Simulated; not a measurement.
**Formation energy and levels of the hydrogen on a lattice site H_F in NaF (Fm-3m)**

Wanted: the transition levels of a hydrogen on a lattice site in NaF (Fm-3m), from a cell of 54 host atoms with 1 F taken out and 1 H put in.

Calculated with an electronic-structure code; place-levels on HSE06 runs: charge-transition levels and formation energies with image-charge correction and potential alignment at the atomic sites.

This is a report of a sequence of runs, with most program output left out.

## 1. Set-up

The cell holds 54 atoms: 27 Na, 26 F and 1 H. Cell: a = 9.816 Å, b = 9.816 Å, c = 9.816 Å, α = 60.0°, β = 60.0°, γ = 60.0°. It derives from NaF (space group Fm-3m). Nearest the centre at fractional (0.500, 0.500, 0.500): H28 at 0.00 Å, Na51 at 2.31 Å, Na47 at 2.31 Å, Na35 at 2.31 Å, Na29 at 2.31 Å, Na45 at 2.31 Å, Na33 at 2.31 Å, F26 at 3.27 Å.

Structure file:

```xyz
54
Lattice="0.0000 6.9412 6.9412 6.9412 0.0000 6.9412 6.9412 6.9412 0.0000" Properties=species:S:1:pos:R:3 pbc="T T T"
Na    0.0000    0.0000    0.0000
F     2.3137    2.3137    2.3137
Na    2.3137    2.3137    0.0000
F     4.6275    4.6275    2.3137
Na    4.6275    4.6275    0.0000
F     6.9412    6.9412    2.3137
Na    2.3137    0.0000    2.3137
F     4.6275    2.3137    4.6275
Na    4.6275    2.3137    2.3137
F     6.9412    4.6275    4.6275
Na    6.9412    4.6275    2.3137
F     9.2550    6.9412    4.6275
Na    4.6275    0.0000    4.6275
F     6.9412    2.3137    6.9412
Na    6.9412    2.3137    4.6275
F     9.2550    4.6275    6.9412
Na    9.2550    4.6275    4.6275
F    11.5687    6.9412    6.9412
Na    0.0000    2.3137    2.3137
F     2.3137    4.6275    4.6275
Na    2.3137    4.6275    2.3137
F     4.6275    6.9412    4.6275
Na    4.6275    6.9412    2.3137
F     6.9412    9.2550    4.6275
Na    2.3137    2.3137    4.6275
F     4.6275    4.6275    6.9412
Na    4.6275    4.6275    4.6275
H     6.9412    6.9412    6.9412
Na    6.9412    6.9412    4.6275
F     9.2550    9.2550    6.9412
Na    4.6275    2.3137    6.9412
F     6.9412    4.6275    9.2550
Na    6.9412    4.6275    6.9412
F     9.2550    6.9412    9.2550
Na    9.2550    6.9412    6.9412
F    11.5687    9.2550    9.2550
Na    0.0000    4.6275    4.6275
F     2.3137    6.9412    6.9412
Na    2.3137    6.9412    4.6275
F     4.6275    9.2550    6.9412
Na    4.6275    9.2550    4.6275
F     6.9412   11.5687    6.9412
Na    2.3137    4.6275    6.9412
F     4.6275    6.9412    9.2550
Na    4.6275    6.9412    6.9412
F     6.9412    9.2550    9.2550
Na    6.9412    9.2550    6.9412
F     9.2550   11.5687    9.2550
Na    4.6275    4.6275    9.2550
F     6.9412    6.9412   11.5687
Na    6.9412    6.9412    9.2550
F     9.2550    9.2550   11.5687
Na    9.2550    9.2550    9.2550
F    11.5687   11.5687   11.5687
```

Known beforehand: the electronic dielectric constant, 1.90, and the static one, 5.29, computed on the host (DFPT, PBEsol).

The cell's shortest repeat is 9.8 Å.

## 2. What was run first

A transition level is the Fermi level at which two charge states cost the same, so each charge needs its own total energy, at its own relaxed structure.

Each atom starts 0.05 Å or so off its site in a random direction: a symmetric start keeps its symmetry, and would miss off-centre moves and Jahn–Teller distortions. Forces are taken at one point at (¼, ¼, ¼). The cell holds 1 electron more than the neutral one, with a uniform background that keeps it neutral on the whole. The electron count is odd, so at least one spin is unpaired; this run locks the moment at 1 μB.

One state's input; the others differ in charge, spin, start and seed, and in occupations where the table says so.

The input, qm1_M1.relax/input.yaml:

```yaml
crystal:
  lattice:
    - [0.0, 2.31374787, 2.31374787]
    - [2.31374787, 0.0, 2.31374787]
    - [2.31374787, 2.31374787, 0.0]
  atoms:
    - { symbol: Na, position: [0.0, 0.0, 0.0] }
    - { symbol: F, position: [0.5, 0.5, 0.5] }
  supercell: [3, 3, 3]
  defects: [{ substitution: { at: 27, symbol: H } }]
total_charge: -1
basis:
  ecutwfc: 420
  xc_grid: 2
hamiltonian:
  xc: pbesol
kpoints:
  mp_grid: { grid: [1, 1, 1], shift: [0.25, 0.25, 0.25] }
magnetization:
  spin_polarized: true
  initial_magnetization: 1
  spin_locking: { lock_magnetization: hard }
scf:
  occupations: { method: fixed }
  max_iter: 100
output:
  forces: true
  charged_corrections:
    epsilon: 1.9
    static_epsilon: 5.29
    defect_position: [0.5, 0.5, 0.5]
relax:
  f_tol: 0.02
  max_steps: 60
  random_displacement: { amplitude: 0.05, seed: 7057 }
checkpoint:
  write: "../qm1_M1.relax.run"
  compress: false
  write_wavefunctions: true
  write_every: 100000
```

Run with:

```console
dft run input.yaml --threads 32 --pin off --max-ram 84787MiB --backend cuda --events-out ev --progress --plain --runs-dir out --max-vram 78GiB
```

Exact exchange opens the gap and lessens the self-interaction that spreads bound carriers; this run is a single point that starts from the saved hybrid relaxation.

The run of this state that the levels use, under HSE06:

The input, qm1_M1.hybq/input.yaml:

```yaml
crystal:
  checkpoint: "../qm1_M1.hrelax.run"
  host: checkpoint
total_charge: -1
basis:
  ecutwfc: 420
  xc_grid: 2
hamiltonian:
  xc: hse06
kpoints:
  mp_grid: { grid: [1, 1, 1], shift: [0.25, 0.25, 0.25] }
magnetization:
  spin_polarized: true
  initial_magnetization: 1
  spin_locking: { lock_magnetization: hard }
scf:
  occupations: { method: fixed }
  max_iter: 100
output:
  forces: true
  charged_corrections:
    epsilon: 1.9
    static_epsilon: 5.29
    defect_position: [0.5, 0.5, 0.5]
  eigenvalues: true
checkpoint:
  read: "../qm1_M1.hrelax.run"
  write: "../qm1_M1.hybq.run"
  compress: false
  write_wavefunctions: false
  write_every: 100000
```

Relaxations under PBEsol at one point at (¼, ¼, ¼); times on 1 × NVIDIA GB200 with 32 threads of Arm Neoverse V2, shared host:

| charge | moment (μB) | occupations | outcome | steps | largest displacement against the far atoms (Å) | time |
| --- | --- | --- | --- | --- | --- | --- |
| −1 | 1 | fixed | converged | 4 | 0.02 | 2.9 s |
| 0 | 0 | fixed | converged | 4 | 0.02 | 2.8 s |
| +1 | 1 | fixed | converged | 5 | 0.20 | 4.8 s |

Relaxations under HSE06 at the zone centre alone; times on 1 × NVIDIA GB200 with 32 threads of Arm Neoverse V2, shared host:

| charge | moment (μB) | occupations | outcome | steps | largest displacement against the far atoms (Å) | time |
| --- | --- | --- | --- | --- | --- | --- |
| −1 | 1 | fixed | converged | 1 | 0.02 | 5.2 s |
| 0 | 0 | fixed | converged | 1 | 0.02 | 3.7 s |
| +1 | 1 | fixed | converged | 2 | 0.20 | 8.4 s |

Single points under HSE06 at one point at (¼, ¼, ¼); times on 1 × NVIDIA GB200 with 32 threads of Arm Neoverse V2, shared host:

| charge | moment (μB) | occupations | outcome | time |
| --- | --- | --- | --- | --- |
| −1 | 1 | fixed | converged | 8.3 s |
| 0 | 0 | fixed | converged | 5.4 s |
| +1 | 1 | fixed | converged | 8.2 s |

Distances (Å) from H28 to the nearest atoms after relaxation with HSE06:

| charge | moment (μB) | 1. | 2. | 3. | 4. | 5. | 6. |
| --- | --- | --- | --- | --- | --- | --- | --- |
| −1 | 1 | Na 2.33 | Na 2.33 | Na 2.33 | Na 2.33 | Na 2.33 | Na 2.34 |
| 0 | 0 | Na 2.33 | Na 2.33 | Na 2.34 | Na 2.34 | Na 2.34 | Na 2.34 |
| +1 | 1 | Na 2.51 | Na 2.51 | Na 2.51 | Na 2.52 | Na 2.52 | Na 2.52 |

## 3. place-levels, HSE06, the zone centre alone

qm1_M1.hyb/input.yaml, as its differences from qm1_M1.hybq/input.yaml of step 2:

```diff
@@ -10,3 +10,3 @@
 kpoints:
-  mp_grid: { grid: [1, 1, 1], shift: [0.25, 0.25, 0.25] }
+  mp_grid: { grid: [1, 1, 1] }
 magnetization:
@@ -25,5 +25,7 @@
   eigenvalues: true
+  eigenstates: { localisation: true }
+  efg: {}
 checkpoint:
   read: "../qm1_M1.hrelax.run"
-  write: "../qm1_M1.hybq.run"
+  write: "../qm1_M1.hyb.run"
   compress: false
```

Elapsed: 7.2 s, on 1 × NVIDIA GB200 with 32 threads of Arm Neoverse V2, shared host; peak memory 1.7 GiB.

The input, levels.hyb.yaml:

```yaml
host:
  run: host.hyb.run
states: [qm1_M1.hyb.run, q0.hyb.run, qp1_M1.hyb.run]
geometry_from:
  qm1_M1.hyb.run: qm1_M1.hrelax.run
  q0.hyb.run: q0.hrelax.run
  qp1_M1.hyb.run: qp1_M1.hrelax.run
chemical_potentials:
  F:
    energy: -805.249335
    dataset: <sha256 of the dataset>
  H:
    energy: -15.897708
    dataset: "<sha256 of the dataset>"
```

Run with:

```console
dft place-levels levels.hyb.yaml -- --threads 32 --pin off --max-ram 84787MiB
```

Run time: 0.16 s. Hardware: 32 threads.

Under HSE06 the gap is 8.51 eV, (+1/0) 2.64, (0/−1) 8.57 (outside the gap) (with band filling) eV.

## 4. Levels against the band edges, HSE06, one point at (¼, ¼, ¼)

A charged cell interacts with its images and the background, and its potential has another zero than the host's. place-levels removes the first by a point-charge model, screened by the static dielectric constant since the ions have relaxed around the charge, and the second by comparing potentials at atoms far from the defect.

The host is a run of the defect-free crystal in the same cutoffs, grids and k-points, so that basis and sampling errors cancel in part in the differences. The host is run in a cell of 2 atoms on a matching mesh. Its band edges are searched through the zone by a band path, so the gap is smaller than, or equal to, that on the mesh. Chemical potentials are energies per atom of F (F2 molecule) and H (H2 molecule), run with the same functional and cutoff.

The input, levels.hybq.yaml:

```yaml
host:
  run: host.hybq.run
states: [qm1_M1.hybq.run, q0.hybq.run, qp1_M1.hybq.run]
geometry_from:
  qm1_M1.hybq.run: qm1_M1.hrelax.run
  q0.hybq.run: q0.hrelax.run
  qp1_M1.hybq.run: qp1_M1.hrelax.run
chemical_potentials:
  F:
    energy: -805.249335
    dataset: <sha256 of the dataset>
  H:
    energy: -15.897708
    dataset: "<sha256 of the dataset>"
```

Run with:

```console
dft place-levels levels.hybq.yaml -- --threads 32 --pin off --max-ram 84787MiB
```

It took 0.14 s on 32 threads.

Under HSE06 the gap is 8.50 eV, (+1/0) 2.66, (0/−1) 8.56 (outside the gap) (with band filling) eV; the stage before (HSE06, at other k-points) gave a gap of 8.51 eV and levels within 0.02 eV of these.

Levels between the charges placed, in eV above the valence top:

|  | gap (eV) | (+1/0) | (0/−1) |
| --- | --- | --- | --- |
| HSE06 | 8.50 | 2.66 | 8.56 |

Corrections by state:

| charge | moment (μB) | image terms and alignment (eV) | band filling (eV) | ε used | over the lowest of its charge, as the program ranks them, band filling apart (eV) |
| --- | --- | --- | --- | --- | --- |
| +1 | 1.0 | 0.365 | - | 5.29 | 0.000 |
| 0 | 0.0 | 0.000 | - | - | 0.000 |
| −1 | 1.0 | 0.399 | -0.468 | 5.29 | 0.000 |

From the program's caveats on the states, each cut to its opening words:

- charge +1 (1 μB), −1 (1 μB): how wide its charge is, is not read beside other atoms or cores, and a band state would take no correction
- charge +1 (1 μB), 0, −1 (1 μB): its alignment with the host at atomic sites is doubtful: the cell is too small to show whether the defect's potential has decayed: take a larger one
- charge +1 (1 μB), −1 (1 μB): flagged: stability check not made
- charge −1 (1 μB): a band-filling correction moves a carrier to the host's band edge, which changes its energy by -0.468 eV
- charge −1 (1 μB): flagged: gap may close across zone

Chemical potentials of the elements' reference phases, run alike. Formation energies (elemental references), with the Fermi level at the valence top and at the conduction bottom (gap 8.50 eV):

| charge | at valence top (eV) | at conduction bottom (eV) | correction included (eV) |
| --- | --- | --- | --- |
| +1 | 2.55 | 11.05 | 0.36 |
| 0 | 5.20 | 5.20 | 0.00 |
| −1 | 13.77 | 5.26 | -0.07 |

Fermi level (eV), lowest formation energy (eV) and a bar from the least value:
```
     0.00       2.55 
     0.77       3.32 #########
     1.54       4.09 #################
     2.32       4.86 ##########################
     3.09       5.20 ##############################
     3.86       5.20 ##############################
     4.64       5.20 ##############################
     5.41       5.20 ##############################
     6.19       5.20 ##############################
     6.96       5.20 ##############################
     7.73       5.20 ##############################
     8.50       5.20 ##############################
```

## 5. Another choice

The levels are placed again with one choice changed, to see how much they rest on it.

levels.hybq.try.yaml is levels.hybq.yaml with these lines changed:

```diff
+epsilon: 1.9
+static_epsilon: 1.9
```

Run with:

```console
dft place-levels levels.hybq.try.yaml -- --threads 32 --pin off --max-ram 84787MiB
```

Elapsed: 0.13 s, on 32 threads of Arm Neoverse V2, shared host.

The change: the electronic dielectric constant for relaxed ions.

Levels in eV above the valence top; the changed ones are not the defect's:

|  | gap (eV) | (+1/0) | (0/−1) |
| --- | --- | --- | --- |
| changed | 8.50 | 2.12 | 8.56 |
| as set up | 8.50 | 2.66 | 8.56 |

The largest shift is 0.54 eV, band-filling terms included.

## 6. place-levels, PBE0 form with 0.526 exact exchange

PBE0 form with 0.526 exact exchange on the same structure is run to see how far the result rests on the functional.

qm1_M1.hyb2/input.yaml, as its differences from qm1_M1.hyb/input.yaml of step 3:

```diff
@@ -8,3 +8,3 @@
 hamiltonian:
-  xc: hse06
+  xc: { preset: pbe0, exx: 0.526 }
 kpoints:
@@ -25,7 +25,5 @@
   eigenvalues: true
-  eigenstates: { localisation: true }
-  efg: {}
 checkpoint:
   read: "../qm1_M1.hrelax.run"
-  write: "../qm1_M1.hyb.run"
+  write: "../qm1_M1.hyb2.run"
   compress: false
```

The job ended after 6.9 s (1 × NVIDIA GB200 with 32 threads; peak memory 1.6 GiB; 16 s of CPU time).

The input, levels.hyb2.yaml:

```yaml
host:
  run: host.hyb2.run
states: [qm1_M1.hyb2.run, q0.hyb2.run, qp1_M1.hyb2.run]
geometry_from:
  qm1_M1.hyb2.run: qm1_M1.hrelax.run
  q0.hyb2.run: q0.hrelax.run
  qp1_M1.hyb2.run: qp1_M1.hrelax.run
```

Run with:

```console
dft place-levels levels.hyb2.yaml -- --threads 32 --pin off --max-ram 84787MiB
```

It took 0.15 s on 32 threads.

Under PBE0 form with 0.526 exact exchange the gap is 12.63 eV, (+1/0) 5.32, (0/−1) 12.06 eV.

## 7. The ladder

Levels between neighbouring charges, in eV above each run's own valence top:

|  | gap (eV) | (+1/0) | (0/−1) | GPU time a state at this stage (restarts are quicker than cold starts) |
| --- | --- | --- | --- | --- |
| HSE06, zone centre alone | 8.51 | 2.64 | 8.57 | 6.1 s |
| HSE06, (¼, ¼, ¼) | 8.50 | 2.66 | 8.56 | 7.3 s |
| PBE0 form with 0.526 exact exchange on HSE06 structures, zone centre alone | 12.63 | 5.32 | 12.06 | 6.5 s |

## 8. Results

```yaml
gap_of_the_host: 8.50 eV (HSE06)
level_plus_1_over_0: 2.66 eV above the valence top
level_0_minus_1: 8.56 eV above the valence top, past the conduction bottom (9.03 eV above the valence top without the band-filling term)
lowest_of_the_charges_placed_just_above_the_valence_top_0p02_ev: +1
lowest_of_the_charges_placed_just_below_the_conduction_bottom_0p02_ev: 0
lowest_formation_energy_at_mid_gap_of_the_charges_run_elemental_references: 5.20 eV
```

**Reading.** Of the charges placed (−1, 0 and +1), the lowest changes at 2.66 eV (+1/0) above the valence top, in a gap of 8.50 eV. Charges above +1 were not placed, so these runs say nothing of levels that involve them. States placed: +1 at 1 μB; 0 at 0 μB; −1 at 1 μB. Other spin states or structures, where not listed, weren't placed. The program finds carriers beyond a band edge of the host and adds a band-filling term at charge −1 (-0.47 eV); steps to such a charge show no bound level, and a defect level inside a band would be read the same way. H is taken at its element; compounds, which aren't counted here, bound the chemical potentials and would shift these formation energies. The program doubts the alignment of potentials for at least one state, a sign that the cell is small. Keep in mind: one k-point off the zone centre stands for the whole zone; where a gas molecule sets a chemical potential or the host's formation energy, its binding is uncorrected.

[Logs are printed without paths, hosts, clocks, repeated set-up lines and the standing remarks that a program may print on its own settings, such as how far it seeks lower states.]

[Hosts, paths, dates, database ids (printed as entryN), source tags and the programs' standing remarks are cut or masked in the printed files.]

[Where a table of states has a column of steps, it counts the stored structures, which are thinned; the runs took as many ionic steps or more.]

[A defect's name tells the site on which it was built; relaxed atoms can leave that site.]

[For some hosts the program warned that the k-mesh of the response run may be too coarse for force constants and the static dielectric constant; such warnings are not shown here.]
